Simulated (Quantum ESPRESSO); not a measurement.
# MgS (Niningerite): phonons by level of theory, part 3 of 3

Wanted: the same phonon run on MgS (Niningerite) at several levels.

Quantum ESPRESSO 7.5; DFT LDA, scalar-relativistic, plane waves, PseudoDojo norm-conserving pseudopotentials.

So far. Step 6 (Zone-centre analysis): The rule moves no optical mode by more than 0.1 cm⁻¹. Step 7 (Modes along a direction of q (1 0 0)): The field moves one mode, from 251 to 402 cm⁻¹; the others stay.

## 9. Ground state, PBEsol, PseudoDojo NC

Level of this step: DFT PBEsol, scalar-relativistic, plane waves, PseudoDojo norm-conserving pseudopotentials (Quantum ESPRESSO).

scf.in

```
&control
   calculation = 'scf'
   prefix = 'x'
   outdir = './tmp'
   pseudo_dir = './pseudo'
   tprnfor = .true.
   tstress = .true.
/
&system
   ibrav = 0
   nat = 2
   ntyp = 2
   ecutwfc = 84.0
   occupations = 'fixed'
   nbnd = 10
/
&electrons
   conv_thr = 1.0d-12
   mixing_beta = 0.7
   electron_maxstep = 100
/
ATOMIC_SPECIES
 Mg     24.3050  Mg.upf
 S      32.0600  S.upf
CELL_PARAMETERS angstrom
     0.000000000    2.591965235    2.591965235
     2.591965235    0.000000000    2.591965235
     2.591965235    2.591965235    0.000000000
ATOMIC_POSITIONS crystal
 Mg     0.000000000   0.000000000   0.000000000
 S      0.500000000   0.500000000   0.500000000
K_POINTS automatic
 6 6 6 0 0 0
```

Started as:

```console
> OMP_NUM_THREADS=1 mpirun -n 4 pw.x -nk 4 -in scf.in > scf.out
```

The program printed:

```text
[banners, grids, parts of the stress and lines that vanish by symmetry left out]
[banner, memory and clock lines left out]
Program PWSCF v.7.5

[...]
kinetic-energy cutoff     =      84.0000  Ry
     charge density cutoff     =     336.0000  Ry
     scf convergence threshold =      1.0E-12
[...]
Exchange-correlation= PBESOL
                           (   1   4  10   8   0   0   0)
[...]
48 Sym. Ops., with inversion, found
[...]
number of k points=    16
[...]
End of self-consistent calculation
[...]
highest occupied, lowest unoccupied level (ev):     6.4441    9.1669
!    total energy              =    -140.86244963 Ry
[...]
convergence has been achieved in  10 iterations
[...]
atom    1 type  1   force =     0.00000000    0.00000000    0.00000000
     atom    2 type  2   force =     0.00000000   -0.00000000    0.00000000
     Total force =     0.000000     Total SCF correction =     0.000000
[...]
total   stress  (Ry/bohr**3)                   (kbar)     P=       -0.06
[...]
XML data file, charge density, pseudopotentials, collected wavefunctions
```

Elapsed: 5.2 s, on 4 MPI ranks of Intel Xeon at 2.70GHz, shared host; 19 s of CPU time.

Numbers from this step:

```yaml
pressure: -0.006000 GPa
```

## 10. Zone-centre response, PBEsol, PseudoDojo NC

It starts from a fresh copy of the ground state of step 9.

ph.in

```
phonons
&inputph
   prefix = 'x'
   outdir = './tmp'
   fildyn = 'g.dyn'
   tr2_ph = 1.0d-18
   epsil = .true.
/
0.000000000000 0.000000000000 0.000000000000
```

Started as:

```console
> OMP_NUM_THREADS=1 mpirun -n 4 ph.x -nk 4 -in ph.in > ph.out
```

The program printed:

```text
[banners, grids, parts of the stress and lines that vanish by symmetry left out]
[banner, memory and clock lines left out]
Program PHONON v.7.5

[...]
Exchange-correlation= PBESOL
                           (   1   4  10   8   0   0   0)
[...]
kinetic-energy cut-off    =      84.0000  Ry
     charge density cut-off    =     336.0000  Ry
     convergence threshold     =      1.0E-18
[...]
Exchange-correlation= PBESOL
                           (   1   4  10   8   0   0   0)
[...]
q = (   0.0000000   0.0000000   0.0000000 )
     49 Sym.Ops. (with q -> -q+G )
     G cutoff =  408.3811  (  24357 G-vectors)     FFT grid: ( 45, 45, 45)
     number of k points=    16
[...]
Mode symmetry, O_h (m-3m)  point group:
[...]
Dielectric constant
[...]
End of electric fields calculation
          Dielectric constant in cartesian axis
          (       5.784521692       0.000000000       0.000000000 )
[...]
Ey  (        0.00000        2.31653        0.00000 )
      Ez  (        0.00000        0.00000        2.31653 )
           atom    2  S     Mean Z*:       -2.39260
      Ex  (       -2.39260        0.00000       -0.00000 )
      Ey  (        0.00000       -2.39260       -0.00000 )
      Ez  (       -0.00000        0.00000       -2.39260 )
          Effective charges Sum: Mean:       -0.07607
[...]
Effective charges (d Force / dE) in cartesian axis with asr applied:
           atom    1  Mg    Mean Z*:        2.35456
[...]
atom    2  S     Mean Z*:       -2.35456
[...]
q = (    0.000000000   0.000000000   0.000000000 )
[...]
freq (    1) =       0.352977 [THz] =      11.774061 [cm-1]
     freq (    2) =       0.352977 [THz] =      11.774061 [cm-1]
     freq (    3) =       0.352977 [THz] =      11.774061 [cm-1]
     freq (    4) =       7.258594 [THz] =     242.120636 [cm-1]
     freq (    5) =       7.258594 [THz] =     242.120636 [cm-1]
     freq (    6) =       7.258594 [THz] =     242.120636 [cm-1]
[...]
Mode symmetry, O_h (m-3m)  point group:
     freq (   1-   3) =         11.8  [cm-1]   --> T_1u G_15  G_4- I
     freq (   4-   6) =        242.1  [cm-1]   --> T_1u G_15  G_4- I
```

Wall time 2 min (4 MPI ranks); 8.1 min of CPU time.

Numbers from this step:

```yaml
miss_of_the_charge_sum_rule: 0.07607 e
largest_acoustic_frequency_at_the_zone_centre_before_the_sum_rule: 11.77 cm⁻¹
highest_optical_zone_centre_mode_no_lo_to_term: 242.1 cm⁻¹
lowest_optical_zone_centre_mode: 242.1 cm⁻¹
mean_high_frequency_dielectric_constant: 5.785
largest_born_charge_in_size_third_of_the_trace: 2.393 e
```

Born charge (rows field, columns displacement), before the sum rule (e), principal values of the symmetric part by kind of site:

| atom | atoms with these values | low | middle | high | mean |
| --- | --- | --- | --- | --- | --- |
| Mg1 | 1 | 2.32 | 2.32 | 2.32 | 2.32 |
| S2 | 1 | -2.39 | -2.39 | -2.39 | -2.39 |

In full for Mg1:

```
2.32 0.00 0.00
0.00 2.32 0.00
0.00 0.00 2.32
```

The acoustic modes at Γ come out as far as 11.8 cm⁻¹ from zero, where they should vanish, a sizeable error of basis and grid or of the response kernel of this functional; the Born charges miss their sum rule by 0.076 e, too much: mesh or cutoff is short for the field response.

## 11. Modes with the sum rule, PBEsol, PseudoDojo NC

dynmat.in

```
&input
   fildyn = 'g.dyn'
   asr = 'simple'
   fileig = 'dynmat.eig'
   lperm = .true.
/
```

Started as:

```console
> dynmat.x -in dynmat.in > dynmat.out
```

The program printed:

```text
[banners, grids, parts of the stress and lines that vanish by symmetry left out]
[banner, memory and clock lines left out]
Program DYNMAT v.7.5

     Reading Dynamical Matrix from file g.dyn
     ...Force constants read
     ...epsilon and Z* read
     A direction for q was not specified:TO-LO splitting will be absent

     Polarizability (A^3 units)
     multiply by 0.385380 for Clausius-Mossotti correction
        13.260081   -0.000000    0.000000
         0.000000   13.260081   -0.000000
[...]
IR activities are in (D/A)^2/amu units

# mode   [cm-1]    [THz]      IR
    1      0.00    0.0000    0.0000
    2      0.00    0.0000    0.0000
    3      0.00    0.0000    0.0000
    4    241.74    7.2471    9.2521
    5    241.74    7.2471    9.2521
    6    241.74    7.2471    9.2521

Electronic dielectric permittivity tensor (relative, adimensional)
[...]
... with zone-center polar mode contributions
[...]
0.000000   15.480355    0.000000
         0.000000    0.000000   15.480355
```

Wall time 0.76 s (1 thread).

Read from the output:

```
highest optical zone-centre mode (no LO-TO term) : 241.7 cm⁻¹
lowest optical zone-centre mode                  : 241.7 cm⁻¹
mean static dielectric constant                  : 15.48
```

Unit eigenvectors of the mass-weighted matrix after the sum rule; no LO-TO term. Modes at Γ, with each element's share of the kinetic energy:

| mode | frequency (cm⁻¹) | symmetry | Mg % | S % |
| --- | --- | --- | --- | --- |
| 1 | 0.0 | acoustic | 43 | 57 |
| 2 | 0.0 | acoustic | 43 | 57 |
| 3 | 0.0 | acoustic | 43 | 57 |
| 4 | 241.7 | T1u | 57 | 43 |
| 5 | 241.7 | T1u | 57 | 43 |
| 6 | 241.7 | T1u | 57 | 43 |

With PBEsol and PseudoDojo NC the highest optical mode lies at 242 cm⁻¹, -3.7 % from the first level, in a cell 3.0 % larger.

## 12. A frozen mode, PBEsol, PseudoDojo NC

The atoms are moved along one mode, by 0.015 Å at most in any Cartesian component, and the restoring forces give its frequency without the response code: a check of the response kernel of this functional.

frozen.in

```
&control
   calculation = 'scf'
   prefix = 'x'
   outdir = './tmp'
   pseudo_dir = './pseudo'
   tprnfor = .true.
/
&system
   ibrav = 0
   nat = 2
   ntyp = 2
   ecutwfc = 84.0
   occupations = 'fixed'
   nbnd = 10
/
&electrons
   conv_thr = 1.0d-11
   mixing_beta = 0.7
   electron_maxstep = 100
/
ATOMIC_SPECIES
 Mg     24.3050  Mg.upf
 S      32.0600  S.upf
CELL_PARAMETERS angstrom
     0.000000000    2.591965235    2.591965235
     2.591965235    0.000000000    2.591965235
     2.591965235    2.591965235    0.000000000
ATOMIC_POSITIONS crystal
 Mg    -0.002893557   0.002893557   0.002893557
 S      0.502193707   0.497806293   0.497806293
K_POINTS automatic
 6 6 6 0 0 0
```

Started as:

```console
> OMP_NUM_THREADS=1 mpirun -n 4 pw.x -nk 4 -in frozen.in > frozen.out
```

The program printed:

```text
[banners, grids, parts of the stress and lines that vanish by symmetry left out]
[banner, memory and clock lines left out]
Program PWSCF v.7.5

     Message from routine setup:
     using ibrav=0 with symmetry is DISCOURAGED, use correct ibrav instead

     G-vector sticks info

     bravais-lattice index     =            0
     lattice parameter (alat)  =       6.9270  a.u.
     unit-cell volume          =     235.0250 (a.u.)^3
     number of atoms/cell      =            2
     number of atomic types    =            2
     number of electrons       =        16.00
     number of Kohn-Sham states=           10
     kinetic-energy cutoff     =      84.0000  Ry
     charge density cutoff     =     336.0000  Ry
     scf convergence threshold =      1.0E-11
     mixing beta               =       0.7000
     number of iterations used =            8  plain     mixing
     Exchange-correlation= PBESOL
                           (   1   4  10   8   0   0   0)

     celldm(1)=   6.926966  celldm(2)=   0.000000  celldm(3)=   0.000000
     celldm(4)=   0.000000  celldm(5)=   0.000000  celldm(6)=   0.000000

     crystal axes: (cart. coord. in units of alat)
               a(1) = (   0.000000   0.707107   0.707107 )
               a(2) = (   0.707107   0.000000   0.707107 )
               a(3) = (   0.707107   0.707107   0.000000 )

     reciprocal axes: (cart. coord. in units 2 pi/alat)
               b(1) = ( -0.707107  0.707107  0.707107 )
               b(2) = (  0.707107 -0.707107  0.707107 )
               b(3) = (  0.707107  0.707107 -0.707107 )

     PseudoPot. # 1 for Mg read from file:
     ./pseudo/Mg.upf
     Pseudo is Norm-conserving, Zval = 10.0
     Using radial grid of 1510 points,  4 beta functions with:
                l(1) =   0
                l(2) =   0
                l(3) =   1
                l(4) =   1

     PseudoPot. # 2 for S  read from file:
     ./pseudo/S.upf
     Pseudo is Norm-conserving + core correction, Zval =  6.0
     Using radial grid of 1146 points,  6 beta functions with:
                l(1) =   0
                l(2) =   0
                l(3) =   1
                l(4) =   1
                l(5) =   2
                l(6) =   2

     atomic species   valence    mass     pseudopotential
     Mg               10.00    24.30500     Mg( 1.00)
     S                 6.00    32.06000     S ( 1.00)

      8 Sym. Ops. (no inversion) found

   Cartesian axes

     site n.     atom                  positions (alat units)
         1        Mg     tau(   1) = (   0.0040921  -0.0000000   0.0000000  )
         2        S      tau(   2) = (   0.7040044   0.7071068   0.7071068  )

     number of k points=    30
                       cart. coord. in units 2pi/alat
        k(    1) = (   0.0000000   0.0000000   0.0000000), wk =   0.0092593
        k(    2) = (   0.1178511   0.1178511  -0.1178511), wk =   0.0740741
        k(    3) = (   0.2357023   0.2357023  -0.2357023), wk =   0.0740741
        [... further k-points left out ...]

     Dense  grid:    24357 G-vectors     FFT dimensions: (  45,  45,  45)

     Initial potential from superposition of free atoms

     starting charge      15.9992, renormalised to      16.0000
     Starting wfcs are    9 randomized atomic wfcs +    1 random wfcs

     per-process dynamical memory:    24.2 Mb

     Self-consistent Calculation

     iteration #  1     ecut=    84.00 Ry     beta= 0.70
     Davidson diagonalization with overlap
     ethr =  1.00E-02,  avg # of iterations =  4.9

     Threshold (ethr) on eigenvalues was too large:
     Diagonalizing with lowered threshold

     Davidson diagonalization with overlap
     ethr =  5.22E-04,  avg # of iterations =  1.7

     total energy              =    -140.83915565 Ry
     estimated scf accuracy    <       0.08088341 Ry

     iteration #  2     ecut=    84.00 Ry     beta= 0.70
     Davidson diagonalization with overlap
     ethr =  5.06E-04,  avg # of iterations =  2.0

     total energy              =    -140.85995938 Ry
     estimated scf accuracy    <       0.01354566 Ry

     iteration #  3     ecut=    84.00 Ry     beta= 0.70
     Davidson diagonalization with overlap
     ethr =  8.47E-05,  avg # of iterations =  2.4

     total energy              =    -140.86235033 Ry
     estimated scf accuracy    <       0.00025207 Ry

     iteration #  4     ecut=    84.00 Ry     beta= 0.70
     Davidson diagonalization with overlap
     ethr =  1.58E-06,  avg # of iterations =  4.6

     total energy              =    -140.86236934 Ry
     estimated scf accuracy    <       0.00001582 Ry

     iteration #  5     ecut=    84.00 Ry     beta= 0.70
     Davidson diagonalization with overlap
     ethr =  9.89E-08,  avg # of iterations =  2.0

     total energy              =    -140.86237146 Ry
     estimated scf accuracy    <       0.00000046 Ry

     iteration #  6     ecut=    84.00 Ry     beta= 0.70
     Davidson diagonalization with overlap
     ethr =  2.89E-09,  avg # of iterations =  2.6

     total energy              =    -140.86237165 Ry
     estimated scf accuracy    <       0.00000013 Ry

     iteration #  7     ecut=    84.00 Ry     beta= 0.70
     Davidson diagonalization with overlap
     ethr =  7.99E-10,  avg # of iterations =  2.0

     total energy              =    -140.86237167 Ry
     estimated scf accuracy    <          5.7E-09 Ry

     iteration #  8     ecut=    84.00 Ry     beta= 0.70
     Davidson diagonalization with overlap
     ethr =  3.55E-11,  avg # of iterations =  2.1

     total energy              =    -140.86237167 Ry
     estimated scf accuracy    <          4.4E-10 Ry

     iteration #  9     ecut=    84.00 Ry     beta= 0.70
     Davidson diagonalization with overlap
     ethr =  2.73E-12,  avg # of iterations =  2.0

     total energy              =    -140.86237167 Ry
     estimated scf accuracy    <          4.3E-11 Ry

     iteration # 10     ecut=    84.00 Ry     beta= 0.70
     Davidson diagonalization with overlap
     ethr =  2.67E-13,  avg # of iterations =  2.0

     End of self-consistent calculation

          k = 0.0000 0.0000 0.0000 (  3119 PWs)   bands (ev):

   -67.9398 -34.8844 -34.8844 -34.8844  -6.2994   6.4427   6.4439   6.4439
    10.1196  14.2775

          k = 0.1179 0.1179-0.1179 (  3059 PWs)   bands (ev):

   -67.9397 -34.8862 -34.8847 -34.8847  -6.0267   4.7747   6.2695   6.2702
    11.2080  13.9965

     [... levels at further k-points left out ...]

     highest occupied, lowest unoccupied level (ev):     6.4439    9.1670

!    total energy              =    -140.86237167 Ry
     estimated scf accuracy    <          2.7E-13 Ry

     The total energy is the sum of the following terms:
     one-electron contribution =     -86.04026719 Ry
     hartree contribution      =      44.19865162 Ry
     xc contribution           =     -22.02329979 Ry
     ewald contribution        =     -76.99745631 Ry

     convergence has been achieved in  10 iterations

     Forces acting on atoms (cartesian axes, Ry/au):

     atom    1 type  1   force =    -0.00311880   -0.00000000    0.00000000
     atom    2 type  2   force =     0.00311880    0.00000000   -0.00000000

     Total force =     0.004411     Total SCF correction =     0.000000

     XML data file, charge density, pseudopotentials, collected wavefunctions
```

Run time: 12 s. Hardware: 4 MPI ranks.

This step gave:

```
frequency from the forces      : 244.6 cm⁻¹
frequency from linear response : 241.7 cm⁻¹
```

The forces give 244.6 cm⁻¹ against 241.7 cm⁻¹ from linear response after the sum rule and 242.1 cm⁻¹ before it.

## 13. Modes along a direction of q (0 0 1)

dynmat.in

```
&input
   fildyn = 'g.dyn'
   asr = 'simple'
   fileig = 'dynmat.eig'
   q(1) = 0.0
   q(2) = 0.0
   q(3) = 1.0
/
```

Started as:

```console
> dynmat.x -in dynmat.in > dynmat.out
```

The program printed:

```text
[banner, memory and clock lines left out]
Program DYNMAT v.7.5

     Reading Dynamical Matrix from file g.dyn
     ...Force constants read
     ...epsilon and Z* read

     Polarizability (A^3 units)
     multiply by 0.385380 for Clausius-Mossotti correction
        13.260081   -0.000000    0.000000
         0.000000   13.260081   -0.000000
         0.000000   -0.000000   13.260081

     IR activities are in (D/A)^2/amu units

# mode   [cm-1]    [THz]      IR
    1     -0.00   -0.0000    0.0000
    2      0.00    0.0000    0.0000
    3      0.00    0.0000    0.0000
    4    241.74    7.2471    9.2521
    5    241.74    7.2471    9.2521
    6    395.46   11.8556    9.2521
```

Wall time 0.7 s (1 thread).

This step gave:

```yaml
highest_mode_moved_by_the_lo_to_term: 395.5 cm⁻¹
```

Zone-centre frequencies as printed; negative means imaginary. Modes:

| mode | frequency (cm⁻¹) |
| --- | --- |
| 1 | 0 |
| 2 | 0 |
| 3 | 0 |
| 4 | 241.7 |
| 5 | 241.7 |
| 6 | 395.5 |

The field moves one mode, from 242 to 396 cm⁻¹; the others stay.

## 14. All levels side by side

Simple sum rule. Levels:

| functional | potentials | ecutwfc (Ry) | k mesh | volume (Å³/atom) | pressure (GPa) | gap (eV) | optical mode 1 (cm⁻¹) | optical mode 2 (cm⁻¹) | optical mode 3 (cm⁻¹) | mean ε∞ | CPU time (s) |
| --- | --- | --- | --- | --- | --- | --- | --- | --- | --- | --- | --- |
| LDA | PseudoDojo norm-conserving | 84 | 6x6x6 | 16.9 | -0.01 | 2.645 | 251 | 251 | 251 | 5.855 | 465.2 |
| PBEsol | PseudoDojo norm-conserving | 84 | 6x6x6 | 17.41 | -0.01 | 2.723 | 241.7 | 241.7 | 241.7 | 5.785 | 504.2 |

## 15. Outcome

```
space group after relaxation                                                            : Fm-3m
volume per atom                                                                         : 16.9 Å³
gap on the k-mesh                                                                       : 2.64 eV
highest optical zone-centre mode (no LO-TO term)                                        : 251.0 cm⁻¹
highest mode moved by the LO-TO term (probably not converged in the k mesh)             : 402.0 cm⁻¹
mean high-frequency dielectric constant (probably not converged in the k mesh)          : 5.86
largest Born charge in size (third of the trace) (probably not converged in the k mesh) : 2.38 e
mean static dielectric constant (probably not converged in the k mesh)                  : 15.0
imaginary optical modes at the zone centre, first level (no q mesh in this session)     : none
highest listed optical mode, LDA with PseudoDojo NC                                     : 251.0 cm⁻¹
highest listed optical mode, PBEsol with PseudoDojo NC                                  : 241.7 cm⁻¹
```

**Reading.** Counted from their means, the levels span 3.0 % in volume and 3.7 % in the highest listed mode. Left out of this account: PBE with PseudoDojo NC, since it is gradient-corrected and no frozen-mode check or second program bears its response out. What is said of the levels holds for those shown. At the LDA level the optical modes of MgS (Niningerite) at the zone centre (no LO-TO term) lie at 251 cm⁻¹. Along the directions run, the highest mode that the macroscopic field moves lies at 402 cm⁻¹. Lattice motion raises the mean dielectric constant from 5.855 to 15.02. The Born charges miss their sum rule by 0.083 e, a sign that the k mesh or the cutoff is short for the field response. ε∞, the Born charges and what follows from them are probably not converged in the k mesh. The Lyddane-Sachs-Teller relation holds: (ωLO/ωTO)² is 2.57 and ε₀/ε∞ is 2.57. These are harmonic frequencies at zero temperature: anharmonic shifts and linewidths and thermal expansion are left out.

[Host names and launcher messages were left out of these logs when they were recorded.]

[Logs are printed without paths, hosts, clocks, repeated set-up lines and the standing remarks that a program may print on its own settings, such as how far it seeks lower states.]

[Hosts, paths, dates, database ids (printed as entryN), source tags and the programs' standing remarks are cut or masked in the printed files.]
